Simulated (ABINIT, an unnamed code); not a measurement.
Planning a run of ABINIT 10.8.3 on NaHO (P4/nmm). The input:

```
acell 3*1.0 Angstrom
rprim 
  4.410346716200 0.000000000000 0.000000000000
  0.000000000000 4.410346716200 0.000000000000
  0.000000000000 0.000000000000 3.215392708200
ntypat 3
znucl 11 1 8
natom 6
typat 1 1 2 2 3 3
xred 
  0.000000000000 0.000000000000 0.000000000000
  0.500000000000 0.500000000000 0.000000000000
  0.000000000000 0.500000000000 0.535675870000
  0.500000000000 0.000000000000 0.464324130000
  0.000000000000 0.500000000000 0.235235840000
  0.500000000000 0.000000000000 0.764764160000
pp_dirpath "pseudos"
pseudos "Na.upf, H.upf, O.upf"
ecut 38
ngkpt 6 6 6
nshiftk 1
shiftk 0 0 0
kptopt 1
chksymbreak 0
nband 23
occopt 1
tolvrs 1e-10
nstep 60
prtwf 0
optforces 0
optstress 0
indata_prefix "in"
outdata_prefix "out"
tmpdata_prefix "tmp"
```

```sh
OMP_NUM_THREADS=1 mpirun -n 4 abinit run.abi > log
```

Question: How long will it take on 4 MPI ranks of Intel Xeon 6975P-C (Granite Rapids), shared host, and how much memory?

It took 27 s; on shared hardware allow 13 s to 54 s. Peak host memory was 0.4 GiB.

[Paths, hosts, dates, memory and timing lines, banners, echoed tables and standing remarks are left out of the program output.]

[Logs are printed without paths, hosts, clocks, repeated set-up lines and the standing remarks that a program may print on its own settings, such as how far it seeks lower states.]

[Runs of the session that timed out or met a known fault of the program may be left out.]

[Hosts, paths, dates, database ids (printed as entryN), source tags and the programs' standing remarks are cut or masked in the printed files.]

[G0W0 gaps are taken among the corrected bands and points alone; a level outside them can change the order at an edge.]

[Where the unnamed code stands beside ABINIT at settings called matched, ABINIT's density can come from a denser mesh and the files from another edition; pairs whose starting gaps differed by over 0.03 eV were left out, so agreement reads better than it is.]
